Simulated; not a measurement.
# One crystal, many levels of theory: InSe (GaSe-type monolayer)

Aim: the gap of InSe (GaSe-type monolayer) at several levels of theory on one structure, with the time that each takes.

Program: an electronic-structure code. Level of theory: density functionals, hybrids and G0W0, plane waves, PAW. Results are calculated unless marked as measured.

**Experimental background.**

- Gap 2.84 ± 0.05 eV: optical, A exciton (c-v at Gamma) from PL; photoluminescence; 300 K; monolayer (exfoliated monolayer) (“Indirect to direct gap crossover in two-dimensional InSe revealed by ARPES”, 2019, arxiv:1901.06943).

Most raw output is cut from this account.

In doubt: masses and optical values from hybrid runs of this build are listed as unsure (step 8), which bears on the screening that GW takes from such a start.

**1. The structure**

The cell holds 4 atoms: 2 In and 2 Se. Cell: a = 4.085 Å, b = 4.085 Å, c = 33.900 Å, α = 90.0°, β = 90.0°, γ = 120.0°. Vacuum lies along c.

The structure was relaxed with PBE. The runs that relaxed it are not among those shown. The Coulomb interaction is cut off across the vacuum.

**2. PBE on the 6×6×1 mesh**

Levels along a band path, at the cheap level, show where the edges lie and whether the meshes to come will hold them.

This step: DFT, PBE, plane waves, PAW; PAW set soft_1.

The input, input.yaml:

```yaml
crystal:
  lattice:
    - [4.0850824946, 0.0, 0.0]
    - [-2.0425412473, 3.5377852169, 0.0]
    - [0.0, 0.0, 33.9]
  atoms:
    - { symbol: In, position: [0.3333333333, 0.6666666667, 0.5416640231] }
    - { symbol: In, position: [0.3333333333, 0.6666666667, 0.4583359769] }
    - { symbol: Se, position: [0.6666666667, 0.3333333333, 0.5792476099] }
    - { symbol: Se, position: [0.6666666667, 0.3333333333, 0.4207523901] }
  periodic: [true, true, false]
kpoints:
  mp_grid: { grid: [6, 6, 1] }
  band_path:
    path:
      - [0, 0, 0]
      - [0.5, 0, 0]
      - [0.3333333333333, 0.3333333333333, 0]
      - [0, 0, 0]
    npoints: 10
hamiltonian:
  xc: pbe
  pseudopotentials: { kind: paw, paw: { folder: soft_1 } }
scf:
  occupations: { method: fermi_dirac, width: 0.02 }
  n_extra_bands: 5
output:
  eigenvalues: true
  forces: true
  stress: true
  write_density: true
  write_potential: true
  elf: true
  volumetric_format: npy
```

Run with:

```
> dft run input.yaml --threads 2 --pin off --max-ram 73728MiB --backend cuda --events-out ev --progress --plain --runs-dir out --devices 1 --max-vram 13GiB
```

Wall time 14 s (1 × NVIDIA H100 80GB HBM3 (shared by 6 runs) with 2 threads of AMD EPYC 7R13 (Zen 3), shared host); peak memory 1.2 GiB; 4.5 s of CPU time.

Numbers from this step:

| Item | Value |
| --- | --- |
| filled bands | 29 |
| gap | 1.397 eV |
| valence top at | k = (0.150, 0.000, 0.000) |
| conduction bottom at | Γ |
| least direct gap | 1.466 eV |
| cell height | 33.9 Å |
| thickness between outer atoms | 5.373 Å |
| ionisation potential (top face) | 5.933 eV |
| electron affinity (top face) | 4.536 eV |

The gap is indirect, with the least direct gap 0.07 eV higher.

**3. PBE+SOC on the 6×6×1 mesh**

Spin-orbit coupling can split or shift the edges; a non-collinear run measures by how much.

This step: DFT, PBE with spin-orbit coupling, plane waves, PAW; PAW set soft_1.

input.yaml, the sections that differ from step 2:

```yaml
hamiltonian:
  xc: pbe
  pseudopotentials: { kind: paw_fr, paw: { folder: soft_1 } }
scf:
  occupations: { method: fixed }
  n_extra_bands: 10
magnetization:
  noncollinear: true
  spin_orbit: true
output:
  eigenvalues: true
  forces: true
  stress: true
# crystal, kpoints: as in step 2
```

The job ended after 11 s (1 × NVIDIA H100 80GB HBM3 (shared by 6 runs) with 2 threads; peak memory 1.8 GiB; 13 s of CPU time).

This step gave:

```
filled bands                    : 58
gap                             : 1.376 eV
valence top at                  : k = (0.067, 0.067, 0.000)
conduction bottom at            : Γ
least direct gap                : 1.421 eV
cell height                     : 33.9 Å
thickness between outer atoms   : 5.373 Å
ionisation potential (top face) : 5.904 eV
electron affinity (top face)    : 4.528 eV
```

The gap stands −0.02 eV against PBE.

**4. r2SCAN on the 6×6×1 mesh**

The meta-GGA depends on the orbitals through the kinetic-energy density, which usually opens the gap somewhat.

This step: DFT, r2SCAN, plane waves, PAW; PAW set soft_1.

input.yaml, as its differences from that of step 3:

```diff
@@ -15,16 +15,13 @@
     path:
-      - [0, 0, 0]
-      - [0.5, 0, 0]
-      - [0.3333333333333, 0.3333333333333, 0]
-      - [0, 0, 0]
-    npoints: 10
+      - [0.0, 0.0, 0.0]
+      - [0.5, 0.0, 0.0]
+      - [0.3333333333, 0.3333333333, 0.0]
+      - [0.15, 0.0, 0.0]
+    npoints: 1
 hamiltonian:
-  xc: pbe
-  pseudopotentials: { kind: paw_fr, paw: { folder: soft_1 } }
+  xc: r2scan
+  pseudopotentials: { kind: paw, paw: { folder: soft_1 } }
 scf:
   occupations: { method: fixed }
-  n_extra_bands: 10
-magnetization:
-  noncollinear: true
-  spin_orbit: true
+  n_extra_bands: 5
 output:
@@ -33 +30,5 @@
   stress: true
+  write_density: true
+  write_potential: true
+  elf: true
+  volumetric_format: npy
```

It took 9.8 s on 1 × NVIDIA H100 80GB HBM3 (shared by 6 runs) with 2 threads; peak memory 1.6 GiB; 10 s of CPU time.

Numbers from this step:

- gap: 1.801 eV
- valence top at: k = (0.150, 0.000, 0.000)
- conduction bottom at: Γ
- least direct gap: 1.854 eV
- ionisation potential (top face): 6.232 eV
- electron affinity (top face): 4.431 eV

The gap stands +0.40 eV against PBE.

**5. HSE06 on the 6×6×1 mesh**

HSE06 mixes in a quarter of exact exchange at short range. Exchange couples all pairs of k points, which makes a full band path dear, so levels are read on the mesh and at chosen points.

This step: DFT, HSE06, plane waves, PAW; PAW set soft_1.

input.yaml, as its differences from that of step 4:

```diff
@@ -21,3 +21,3 @@
 hamiltonian:
-  xc: r2scan
+  xc: hse06
   pseudopotentials: { kind: paw, paw: { folder: soft_1 } }
@@ -26,9 +26,4 @@
   n_extra_bands: 5
+  convergence: { dr2_threshold: 1.0e-10 }
 output:
   eigenvalues: true
-  forces: true
-  stress: true
-  write_density: true
-  write_potential: true
-  elf: true
-  volumetric_format: npy
```

Wall time 26 s (1 × NVIDIA H100 80GB HBM3 (shared by 6 runs) with 2 threads); peak memory 1.7 GiB; 31 s of CPU time.

Numbers from this step:

- gap: 2.145 eV
- valence top at: k = (0.150, 0.000, 0.000)
- conduction bottom at: Γ
- least direct gap: 2.198 eV
- ionisation potential (top face): 6.473 eV
- electron affinity (top face): 4.328 eV

The gap stands +0.75 eV against PBE.

**6. PBE0 on the 6×6×1 mesh**

PBE0 differs from HSE06 by long-range exchange, so the pair shows what that tail is worth.

This step: DFT, PBE0, plane waves, PAW; PAW set soft_1.

input.yaml, as its differences from that of step 5:

```diff
@@ -21,3 +21,3 @@
 hamiltonian:
-  xc: hse06
+  xc: pbe0
   pseudopotentials: { kind: paw, paw: { folder: soft_1 } }
@@ -26,4 +26,7 @@
   n_extra_bands: 5
-  convergence: { dr2_threshold: 1.0e-10 }
 output:
   eigenvalues: true
+  write_density: true
+  write_potential: true
+  elf: true
+  volumetric_format: npy
```

The job ended after 30 s (1 × NVIDIA H100 80GB HBM3 (shared by 6 runs) with 2 threads; peak memory 1.8 GiB; 33 s of CPU time).

This step gave:

| Property | Result |
| --- | --- |
| gap | 2.791 eV |
| valence top at | k = (0.150, 0.000, 0.000) |
| conduction bottom at | Γ |
| least direct gap | 2.846 eV |
| ionisation potential (top face) | 6.824 eV |
| electron affinity (top face) | 4.033 eV |

The gap stands +1.39 eV against PBE.

**7. G0W0@PBE, 6×6×1 mesh, 1283 empty bands, screening to 110 eV, PAW set soft_1 files**

G0W0 replaces the xc potential by the self-energy, built once from these orbitals. Only a window of levels is corrected, while the sums run over the empty bands that the input names. This step takes PAW set soft_1 files.

This step: G0W0 on PBE, plane waves, PAW; PAW set soft_1.

The input, input.yaml:

```yaml
crystal:
  lattice:
    - [4.0850824946, 0.0, 0.0]
    - [-2.0425412473, 3.5377852169, 0.0]
    - [0.0, 0.0, 33.9]
  atoms:
    - { symbol: In, position: [0.3333333333, 0.6666666667, 0.5416640231] }
    - { symbol: In, position: [0.3333333333, 0.6666666667, 0.4583359769] }
    - { symbol: Se, position: [0.6666666667, 0.3333333333, 0.5792476099] }
    - { symbol: Se, position: [0.6666666667, 0.3333333333, 0.4207523901] }
  periodic: [true, true, false]
kpoints:
  mp_grid: { grid: [6, 6, 1] }
hamiltonian:
  xc: pbe
  pseudopotentials: { kind: paw, paw: { folder: soft_1 } }
scf:
  occupations: { method: fixed }
  convergence: { dr2_threshold: 1.0e-10 }
gw:
  n_empty_bands: 1283
  ecut_chi: 110.0
  qp_bands: [v2, c2]
  qp_kpoints: band_edges
  screening: { model: contour_deformation }
```

Elapsed: 1.8 min, on 1 × NVIDIA H100 80GB HBM3 (shared by 6 runs) with 2 threads; peak memory 4.8 GiB; 2.1 min of CPU time.

Numbers from this step:

| Item | Value |
| --- | --- |
| bands summed | 1312 |
| plane waves in the screening matrix | 1317 |
| G0W0 gap on the mesh | 2.575 eV |
| k of the valence top | 0, 0.1667, 0 |
| k of the conduction bottom | 0, 0, 0 |
| starting gap on the mesh | 1.400 eV |
| least direct G0W0 gap on the computed points | 2.630 eV |

The gap on the mesh goes from 1.40 eV to 2.57 eV, a correction of +1.17 eV. Between the two edge states, bare exchange in place of the xc potential would open the gap by 5.16 eV, and correlation takes back 3.98 eV.

**8. G0W0@HSE06, 6×6×1 mesh, 596 empty bands, screening to 66 eV, PAW set soft_1 files**

One-shot GW remembers its start. Another functional's orbitals and levels show by how much. Bands and cutoff are not those of the step before, so part of the change comes from them.

This step: G0W0 on HSE06, plane waves, PAW; PAW set soft_1.

input.yaml, as its differences from that of step 7:

```diff
@@ -14,3 +14,3 @@
 hamiltonian:
-  xc: pbe
+  xc: hse06
   pseudopotentials: { kind: paw, paw: { folder: soft_1 } }
@@ -18,6 +18,5 @@
   occupations: { method: fixed }
-  convergence: { dr2_threshold: 1.0e-10 }
 gw:
-  n_empty_bands: 1283
-  ecut_chi: 110.0
+  n_empty_bands: 596
+  ecut_chi: 66.0
   qp_bands: [v2, c2]
```

Run time: 1.9 min. Hardware: 1 × NVIDIA H100 80GB HBM3 (shared by 6 runs) with 2 threads; peak memory 3 GiB; 2 min of CPU time.

Numbers from this step:

```
bands summed                                 : 625
plane waves in the screening matrix          : 615
G0W0 gap on the mesh                         : 3.055 eV
k of the valence top                         : 0, 0.1667, 0
k of the conduction bottom                   : 0, 0, 0
starting gap on the mesh                     : 2.151 eV
least direct G0W0 gap on the computed points : 3.110 eV
```

Against the run with 6×6×1 mesh, 1283 empty bands, screening to 110 eV, PAW set soft_1 files on PBE, the gap moves by +0.48 eV, while the start moved by +0.75 eV.

**9. Gap and cost by level**

Times are wall times on 1 × NVIDIA H100 80GB HBM3 (shared by 6 runs) with 2 threads of AMD EPYC 7R13 (Zen 3), shared host, good to a factor of about two. G0W0 rows are gaps on the mesh, lowered by the amount that the mesh misses the start's edges, a rough step that assumes the same correction there, and left as they are where G0W0 moved an edge. Each GW time includes its own self-consistent start, and the row with a band path holds that path's cost.

| level | mesh | empty bands, cutoff | gap (eV) | least direct gap (eV) | time |
| --- | --- | --- | --- | --- | --- |
| PBE | 6×6×1 | - | 1.40 | 1.47 | 14 s |
| PBE+SOC | 6×6×1 | - | 1.38 | 1.42 | 11 s |
| r2SCAN | 6×6×1 | - | 1.80 | 1.85 | 9.8 s |
| HSE06 | 6×6×1 | - | 2.15 | 2.20 | 26 s |
| PBE0 | 6×6×1 | - | 2.79 | 2.85 | 30 s |
| G0W0@PBE | 6×6×1 | 1283, 110 eV | 2.57 | - | 1.8 min |
| G0W0@HSE06 | 6×6×1 | 596, 66 eV | 3.05 | - | 1.9 min |

**10. Results**

- PBE: 1.40 eV
- PBE+SOC: 1.38 eV
- r2SCAN: 1.80 eV
- HSE06: 2.15 eV
- PBE0: 2.79 eV
- G0W0@PBE: 2.57 eV (1312 bands)
- G0W0@HSE06: 3.05 eV (625 bands)
- how G0W0 is read: gap on the mesh, lowered by the amount that the mesh misses the start's edges, a rough step that assumes the same correction there
- known limits: not at the basis limit; coarse mesh for a sheet; no spin-orbit coupling

The lowest rung within 0.25 eV of G0W0@PBE is PBE0 (2.79 eV), though that yardstick moves with the start of G0W0. Of the functionals, PBE0 lies nearest G0W0@PBE (+0.22 eV), at 0.27 times its time. The G0W0 values span 0.48 eV over their starting points, which themselves span 0.75 eV; the highest and lowest are at different counts of bands, so the spread is not like for like. PBE0 lies 0.65 eV above HSE06, from the long-range exchange that HSE06 screens away. Spin-orbit coupling changes the PBE gap by −0.02 eV; only rows marked SOC hold it. The G0W0 rows differ in bands and cutoff, so their differences hold a basis part of either sign. Against experiment, by G0W0@PBE: the direct gap of 2.63 eV lies −0.21 eV from the measured 2.84 ± 0.05 eV (exciton, 300 K, 2019). An exciton line or allowed optical edge lies below the quasiparticle gap by the binding energy; a forbidden edge can push the onset above it. The computed sheet is free-standing; a substrate or cover screens it further and lowers both gap and binding, while the exciton line moves little. The calculation has static nuclei and no excitons; a measured gap holds zero-point and thermal motion, which mostly lowers it. Bands and cutoff are finite, so the gap is not at the basis limit. The miss can reach some tenths of an eV and take either sign; the mesh is an error of its own. The mesh in the plane is coarse for a sheet; gap and any exciton binding can still move on denser ones.

[Paths, hosts, dates, memory and timing lines, banners, echoed tables and standing remarks are left out of the program output.]

[Logs are printed without paths, hosts, clocks, repeated set-up lines and the standing remarks that a program may print on its own settings, such as how far it seeks lower states.]

[Runs of the session that timed out or met a known fault of the program may be left out.]

[Cells called generated may have been cut or substituted from an entry of the Crystallography Open Database or the Materials Project.]

[Hosts, paths, dates, database ids (printed as entryN), source tags and the programs' standing remarks are cut or masked in the printed files.]
